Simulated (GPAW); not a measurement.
## Cs2O (R-3m): G0W0 on several meshes in GPAW

How does the mesh move the gap of Cs2O (R-3m)?

Calculated with GPAW 26.7.0; LDA and many-body steps on it, plane waves.

**1. Set-up**

The structure is trigonal, space group R-3m (No. 166). Conventional cell: a = 4.256 Å, b = 4.256 Å, c = 18.990 Å, α = 90.00°, β = 90.00°, γ = 120.00°. Nearest to Cs lie 3 O at 2.86 Å. Nearest to O lie 6 Cs at 2.86 Å. Farther neighbours and most contacts between anions are not listed.

As a file:

```xyz
3
Lattice="2.1280 1.2286 6.3300 -2.1280 1.2286 6.3300 0.0000 -2.4572 6.3300" Properties=species:S:1:pos:R:3 pbc="T T T"
Cs    0.0000    0.0000    4.8614
Cs    0.0000    0.0000   14.1286
O     0.0000    0.0000    0.0000
```

The cell and positions come from the Crystallography Open Database and are kept as given unless a step says otherwise. Spin-orbit coupling is left out unless a step names it.

**2. Empty states on the mesh, 4×4×4 mesh, 235 bands**

This step: GPAW 26.7.0; DFT, LDA, plane waves, PAW.

The sums over transitions need many empty states on a uniform mesh; this step solves for them.

File run.py:

```python
import json
import numpy as np
from gpaw.mpi import world
from gpaw import GPAW

calc = GPAW('gs.gpw').fixed_density(kpts={'size': (4, 4, 4), 'gamma': True},
    nbands=274,
    convergence={'bands': 235},
    txt='nscf.txt')
calc.write('full.gpw', mode='all')
res = {}
kpts = calc.get_ibz_k_points()
res['kpts'] = kpts
res['eigenvalues'] = [calc.get_eigenvalues(kpt=k) for k in range(len(kpts))]
res['n_electrons'] = calc.get_number_of_electrons()

if world.rank == 0:
    with open('result.json', 'w') as f:
        json.dump(res, f, default=lambda x: x.tolist())
```

Started as:

```sh
$ mpirun -n 4 gpaw python run.py
```

Numbers of over 12 decimals in the logs are rounded to 6 here.

What it wrote:

```text
Diagonalizing LCAO Hamiltonian
Converting LCAO to pw mode
convergence criteria:
- Maximum integral of absolute [eigenst]ate change: 4e-08 eV^2 / valence electron
maximum number of iterations: 100

SCF iterations
|iter     |     time |      energy | eigst |  dens |
|iter:   1|  |             | +4.66 |       |
|iter:   2|  |             | +3.51 |       |
|iter:   3|  |             | +2.44 |       |
[...]
|iter:  15|  |             | -6.81 |       |
|iter:  16|  |             | -7.17 |       |
|iter:  17|  |             | -7.46c|       |
SCF steps: 17
  __  _  _
 | _ |_)|_||  |
 |__||  | ||/\| - 26.7.0

Input parameters:
  mode=PW(ecut=600.0),
  convergence={'bands': 235},
  gpts=array([40, 40, 40]),
  kpts=MonkhorstPack(size=(4, 4, 4), gamma=True),
  maxiter=100,
  nbands=274,
  occupations=Occupations(name='fermi-dirac', width=0.001, fixmagmom=False),
  parallel={},
  xc=XC(name='LDA')
# Writing to full.gpw (mode='all')
  [... matrices ...]

timing:  # [seconds]
  Total: 0.071  # ━━━━━━━━━━━━━━━━━━━━━━━━━━━━━━━━━━━━━━━━━━━━━━━━━━━━━━━━━━━
```

Elapsed: 3.8 min, on 4 MPI ranks of Arm Neoverse V1, shared host; peak memory 1.3 GiB.

Numbers from this step:

* gap: 0.9453 eV
* k of the valence top: 0.5, 0, 0
* k of the conduction bottom: 0, 0, 0
* least direct gap: 1.576 eV
* k points computed: 13
* lowest point of the top converged band, above the valence top: 89.6274 eV

On this mesh the gap is 0.945 eV.

**3. 4×4×4**

G0W0 replaces the xc potential by the self-energy, built once from these orbitals. Only a window of levels is corrected, while the sums run over the empty bands that the input names.

This step: G0W0 on LDA, plane waves, PAW.

File run.py:

```python
import json
import numpy as np
from gpaw.mpi import world
from gpaw.response.g0w0 import G0W0

gw = G0W0('full.gpw',
    filename='gw',
    kpts=[0, 6],
    bands=(10, 14),
    ecut=60,
    nbands=104,
    integrate_gamma='WS',
    ppa=True)
gw.calculate()
res = {mode: {k: v for k, v in r.items() if k != 'sigma_eskwn'}
       for mode, r in gw.all_results.items()}

if world.rank == 0:
    with open('result.json', 'w') as f:
        json.dump(res, f, default=lambda x: x.tolist())
```

Started as:

```sh
$ mpirun -n 4 gpaw python run.py
```

What it wrote:

```text
Using integrator: PointIntegrator
FrequencyGridDescriptor(from 0.000+0.000j to 0.000+27.211j eV, 2 points)
Nonperiodic BCs:  [False False False]
Using integrator: PointIntegrator
FrequencyGridDescriptor(from 0.000+0.000j to 0.000+27.211j eV, 2 points)
Nonperiodic BCs:  [False False False]
  ___  _ _ _
 |   || | | |
 | | || | | |
 |__ ||_____|
 |___|

BZ k-points: Symmetries present (total): 12

  [... matrices ...]
64 k-points: 4 x 4 x 4 Monkhorst-Pack grid + [1/8,1/8,1/8]
13 k-points in the irreducible part of the Brillouin zone
       k-points in crystal coordinates                weights
   0:     0.00000000    0.00000000    0.00000000          1/64
   1:     0.25000000    0.00000000   -0.25000000          6/64
   2:     0.25000000    0.00000000    0.00000000          6/64
   3:     0.25000000    0.25000000   -0.25000000          6/64
   4:     0.25000000    0.25000000    0.00000000          6/64
   5:     0.25000000    0.25000000    0.25000000          2/64
   6:     0.50000000    0.00000000    0.00000000          3/64
   7:     0.50000000    0.25000000   -0.25000000          6/64
   8:     0.50000000    0.25000000    0.00000000         12/64
   9:     0.50000000    0.25000000    0.25000000          6/64
          ...
  12:     0.50000000    0.50000000    0.50000000          1/64

Distributing spins, k-points and bands (1 x 2 x 4) over 4 processes
Number of blocks: 1

Quasi particle states:
k-points (IBZ indices): [0, 6]
Band range: (10, 14)
  [... matrices ...]
Computational parameters:
Plane wave cut-off: 60 eV
Number of bands: 104
Coulomb cutoff: None
Broadening: 0.1 eV

fxc modes: GW
Kernel: RPA
Using Godby-Needs plasmon-pole approximation:
  Fitting energy: i*E0, E0 = 1.000 Hartree
Summing all q:

Calculating screened Coulomb potential
No Coulomb truncation
FrequencyGridDescriptor(from 0.000+0.000j to 0.000+27.211j eV, 2 points)
Removing empty qpoint cache files...

Calculating chi0 body with:
    Ground state adapter containing:
    Number of spins: 1
    Number of kpoints: 64
    Number of irreducible kpoints: 13
    Number of completely occupied states: 12
    Number of partially occupied states: 12
    Occupied states memory: 11.71875 M / cpu

    Linear response parametrization:
    q_c: [0.0, 0.0, 0.0]
    Number of frequency points: 2
    Planewave cutoff: 60.0
    Number of bands: 104
    Number of planewaves: 103
    Broadening (eta): 1e-06
    comm.size: 4
    kncomm.size: 4
    blockcomm.size: 1

    Memory estimate of potentially large arrays:
        chi0_wGG: 0.323761 M / cpu
Integrating chi0 body.

Symmetries of q_c:
    Direct symmetries (Uq -> q): 12
    Indirect symmetries (TUq -> q): 0
In total 12 allowed symmetries.

  [... matrices ...]
13 groups of equivalent kpoints. 79.6875% reduction.

Integral kind: response function
Integrating chi0 head and wings.

Symmetries of q_c:
    Direct symmetries (Uq -> q): 12
    Indirect symmetries (TUq -> q): 0
In total 12 allowed symmetries.

  [... matrices ...]
13 groups of equivalent kpoints. 79.6875% reduction.

Integral kind: response function wings

Calculating chi0 body with:
    Ground state adapter containing:
    Number of spins: 1
    Number of kpoints: 64
    Number of irreducible kpoints: 13
    Number of completely occupied states: 12
    Number of partially occupied states: 12
    Occupied states memory: 11.71875 M / cpu

    Linear response parametrization:
[... the further q-points ...]

Results:
f:      Occupation numbers
eps:     KS-eigenvalues [eV]
vxc:     KS vxc [eV]
exx:     Exact exchange [eV]
sigma:   Self-energies [eV]
dsigma:  Self-energy derivatives
Z:       Renormalization factors
qp:      QP-energies [eV]

k-point 0 (0): (0.000, 0.000, 0.000)                GW
band       f     eps     vxc     exx   sigma  dsigma       Z      qp
                                                                   GW
  10   1.000   4.502 -17.801 -22.489   4.549  -0.366   0.732   4.401
  11   1.000   4.502 -17.801 -22.489   4.549  -0.366   0.732   4.401
  12   0.000   6.078  -8.881  -4.831  -3.235  -0.189   0.841   6.764
  13   0.000   8.677 -12.075  -8.025  -2.756  -0.236   0.809   9.724

k-point 1 (6): (0.500, 0.000, 0.000)                GW
band       f     eps     vxc     exx   sigma  dsigma       Z      qp
                                                                   GW
  10   1.000   4.884 -18.752 -23.384   4.576  -0.358   0.736   4.843
  11   1.000   5.133 -19.029 -23.433   4.402  -0.349   0.741   5.132
  12   0.000   8.026  -9.709  -5.662  -3.123  -0.204   0.831   8.794
  13   0.000   8.347  -9.430  -4.841  -3.500  -0.197   0.836   9.257
```

The job ended after 3 min (4 MPI ranks; peak memory 2.2 GiB; 12 min of CPU time).

This step gave:

| Item | Value |
| --- | --- |
| G0W0 gap on the points computed | 1.632 eV |
| least direct G0W0 gap on the computed points | 2.363 eV |
| Z at the valence top | 0.7414 |
| Z at the conduction bottom | 0.8412 |
| starting gap on the mesh | 0.9453 eV |
| k of the valence top | 0.5, 0, 0 |
| k of the conduction bottom | 0, 0, 0 |

The gap on the mesh goes from 0.95 eV to 1.63 eV, a correction of +0.69 eV.

**4. Empty states on the mesh, 2×2×2 mesh, 114 bands**

This step: DFT, LDA, plane waves, PAW.

File run.py:

```python
import json
import numpy as np
from gpaw.mpi import world
from gpaw import GPAW

calc = GPAW('gs.gpw').fixed_density(kpts={'size': (2, 2, 2), 'gamma': True},
    nbands=133,
    convergence={'bands': 114},
    txt='nscf.txt')
calc.write('full.gpw', mode='all')
res = {}
kpts = calc.get_ibz_k_points()
res['kpts'] = kpts
res['eigenvalues'] = [calc.get_eigenvalues(kpt=k) for k in range(len(kpts))]
res['n_electrons'] = calc.get_number_of_electrons()

if world.rank == 0:
    with open('result.json', 'w') as f:
        json.dump(res, f, default=lambda x: x.tolist())
```

Started as:

```sh
$ mpirun -n 4 gpaw python run.py
```

What it wrote:

```text
Diagonalizing LCAO Hamiltonian
Converting LCAO to pw mode
convergence criteria:
- Maximum integral of absolute [eigenst]ate change: 4e-08 eV^2 / valence electron
maximum number of iterations: 100

SCF iterations
|iter     |     time |      energy | eigst |  dens |
|iter:   1|  |             | +4.25 |       |
|iter:   2|  |             | +3.04 |       |
|iter:   3|  |             | +1.95 |       |
[...]
|iter:  12|  |             | -6.82 |       |
|iter:  13|  |             | -7.35 |       |
|iter:  14|  |             | -7.79c|       |
SCF steps: 14
  __  _  _
 | _ |_)|_||  |
 |__||  | ||/\| - 26.7.0

Input parameters:
  mode=PW(ecut=600.0),
  convergence={'bands': 114},
  gpts=array([40, 40, 40]),
  kpts=MonkhorstPack(size=(2, 2, 2), gamma=True),
  maxiter=100,
  nbands=133,
  occupations=Occupations(name='fermi-dirac', width=0.001, fixmagmom=False),
  parallel={},
  xc=XC(name='LDA')
# Writing to full.gpw (mode='all')
  [... matrices ...]

timing:  # [seconds]
  Total: 0.039  # ━━━━━━━━━━━━━━━━━━━━━━━━━━━━━━━━━━━━━━━━━━━━━━━━━━━━━━━━━━━
```

Wall time 25 s (4 MPI ranks); peak memory 1 GiB.

This step gave:

```yaml
gap: 0.9453 eV
k_of_the_valence_top: 0.5, 0, 0
k_of_the_conduction_bottom: 0, 0, 0
least_direct_gap: 1.576 eV
k_points_computed: 4
lowest_point_of_the_top_converged_band_above_the_valence_top: 51.3803 eV
```

On this mesh the gap is 0.945 eV.

**5. 2×2×2**

This step: G0W0 on LDA, plane waves, PAW.

File run.py:

```python
import json
import numpy as np
from gpaw.mpi import world
from gpaw.response.g0w0 import G0W0

gw = G0W0('full.gpw',
    filename='gw',
    kpts=[0, 1],
    bands=(10, 14),
    ecut=60,
    nbands=104,
    integrate_gamma='WS',
    ppa=True)
gw.calculate()
res = {mode: {k: v for k, v in r.items() if k != 'sigma_eskwn'}
       for mode, r in gw.all_results.items()}

if world.rank == 0:
    with open('result.json', 'w') as f:
        json.dump(res, f, default=lambda x: x.tolist())
```

Started as:

```sh
$ mpirun -n 4 gpaw python run.py
```

What it wrote:

```text
Using integrator: PointIntegrator
FrequencyGridDescriptor(from 0.000+0.000j to 0.000+27.211j eV, 2 points)
Nonperiodic BCs:  [False False False]
Using integrator: PointIntegrator
FrequencyGridDescriptor(from 0.000+0.000j to 0.000+27.211j eV, 2 points)
Nonperiodic BCs:  [False False False]
  ___  _ _ _
 |   || | | |
 | | || | | |
 |__ ||_____|
 |___|

BZ k-points: Symmetries present (total): 12

  [... matrices ...]
8 k-points: 2 x 2 x 2 Monkhorst-Pack grid + [1/4,1/4,1/4]
4 k-points in the irreducible part of the Brillouin zone
       k-points in crystal coordinates                weights
   0:     0.00000000    0.00000000    0.00000000          1/8
   1:     0.50000000    0.00000000    0.00000000          3/8
   2:     0.50000000    0.50000000    0.00000000          3/8
   3:     0.50000000    0.50000000    0.50000000          1/8

Distributing spins, k-points and bands (1 x 2 x 4) over 4 processes
Number of blocks: 1

Quasi particle states:
k-points (IBZ indices): [0, 1]
Band range: (10, 14)
  [... matrices ...]
Computational parameters:
Plane wave cut-off: 60 eV
Number of bands: 104
Coulomb cutoff: None
Broadening: 0.1 eV

fxc modes: GW
Kernel: RPA
Using Godby-Needs plasmon-pole approximation:
  Fitting energy: i*E0, E0 = 1.000 Hartree
Summing all q:

Calculating screened Coulomb potential
No Coulomb truncation
FrequencyGridDescriptor(from 0.000+0.000j to 0.000+27.211j eV, 2 points)
Removing empty qpoint cache files...

Calculating chi0 body with:
    Ground state adapter containing:
    Number of spins: 1
    Number of kpoints: 8
    Number of irreducible kpoints: 4
    Number of completely occupied states: 12
    Number of partially occupied states: 12
    Occupied states memory: 11.71875 M / cpu

    Linear response parametrization:
    q_c: [0.0, 0.0, 0.0]
    Number of frequency points: 2
    Planewave cutoff: 60.0
    Number of bands: 104
    Number of planewaves: 103
    Broadening (eta): 1e-06
    comm.size: 4
    kncomm.size: 4
    blockcomm.size: 1

    Memory estimate of potentially large arrays:
        chi0_wGG: 0.323761 M / cpu
Integrating chi0 body.

Symmetries of q_c:
    Direct symmetries (Uq -> q): 12
    Indirect symmetries (TUq -> q): 0
In total 12 allowed symmetries.

  [... matrices ...]
4 groups of equivalent kpoints. 50.0% reduction.

Integral kind: response function
Integrating chi0 head and wings.

Symmetries of q_c:
    Direct symmetries (Uq -> q): 12
    Indirect symmetries (TUq -> q): 0
In total 12 allowed symmetries.

  [... matrices ...]
4 groups of equivalent kpoints. 50.0% reduction.

Integral kind: response function wings

Calculating chi0 body with:
    Ground state adapter containing:
    Number of spins: 1
    Number of kpoints: 8
    Number of irreducible kpoints: 4
    Number of completely occupied states: 12
    Number of partially occupied states: 12
    Occupied states memory: 11.71875 M / cpu

    Linear response parametrization:
[... the further q-points ...]

Results:
f:      Occupation numbers
eps:     KS-eigenvalues [eV]
vxc:     KS vxc [eV]
exx:     Exact exchange [eV]
sigma:   Self-energies [eV]
dsigma:  Self-energy derivatives
Z:       Renormalization factors
qp:      QP-energies [eV]

k-point 0 (0): (0.000, 0.000, 0.000)                GW
band       f     eps     vxc     exx   sigma  dsigma       Z      qp
                                                                   GW
  10   1.000   4.502 -17.801 -22.660   4.744  -0.373   0.728   4.419
  11   1.000   4.502 -17.801 -22.660   4.744  -0.373   0.728   4.419
  12   0.000   6.078  -8.881  -4.644  -3.469  -0.201   0.833   6.718
[...]
k-point 1 (1): (0.500, 0.000, 0.000)                GW
band       f     eps     vxc     exx   sigma  dsigma       Z      qp
                                                                   GW
[...]
12   0.000   8.026  -9.709  -5.533  -3.284  -0.213   0.824   8.761
  13   0.000   8.347  -9.430  -4.874  -3.584  -0.209   0.827   9.152
```

Elapsed: 17 s, on 4 MPI ranks; peak memory 1.7 GiB; 68 s of CPU time.

This step gave:

- G0W0 gap on the points computed: 1.527 eV
- least direct G0W0 gap on the computed points: 2.299 eV
- Z at the valence top: 0.7357
- Z at the conduction bottom: 0.8326
- starting gap on the mesh: 0.9453 eV
- k of the valence top: 0.5, 0, 0
- k of the conduction bottom: 0, 0, 0

Against G0W0 in GPAW (4×4×4 mesh, 104 bands, screening to 60 eV, Godby-Needs plasmon pole), the gap moves by −0.105 eV.

**6. Side by side**

Times are wall times on 4 MPI ranks of Arm Neoverse V1, shared host, good to a factor of about two.

| run | mesh | bands | screening cutoff (eV) | DFT gap (eV) | gap on the mesh (eV) | direct (eV) | time |
| --- | --- | --- | --- | --- | --- | --- | --- |
| 4×4×4 | 4×4×4 | 104 | 60 | 0.945 | 1.632 | 2.363 | 3 min |
| 2×2×2 | 2×2×2 | 104 | 60 | 0.945 | 1.527 | 2.299 | 17 s |

**7. Results**

```json
{
  "4×4×4": "1.632 eV",
  "2×2×2": "1.527 eV",
  "known limits": "not at the basis limit; no spin-orbit coupling; coarse k mesh"
}
```

In words: 2×2×2: −0.105 eV against 4×4×4. Bands and cutoff are finite, so the gap is not at the basis limit. The miss can reach some tenths of an eV and take either sign; the mesh is an error of its own. These stock PAW sets were not made for GW. In the G0W0 runs levels were corrected at 2 k points alone, so a gap called «on the mesh» is the least over those, and an edge elsewhere would be missed. The many-body steps are scalar-relativistic: spin-orbit coupling is not in them.

[Paths, hosts, dates, memory and timing lines, banners, echoed tables and standing remarks are left out of the program output.]

[Logs are printed without paths, hosts, clocks, repeated set-up lines and the standing remarks that a program may print on its own settings, such as how far it seeks lower states.]

[Runs of the session that timed out or met a known fault of the program may be left out.]

[Hosts, paths, dates, database ids (printed as entryN), source tags and the programs' standing remarks are cut or masked in the printed files.]
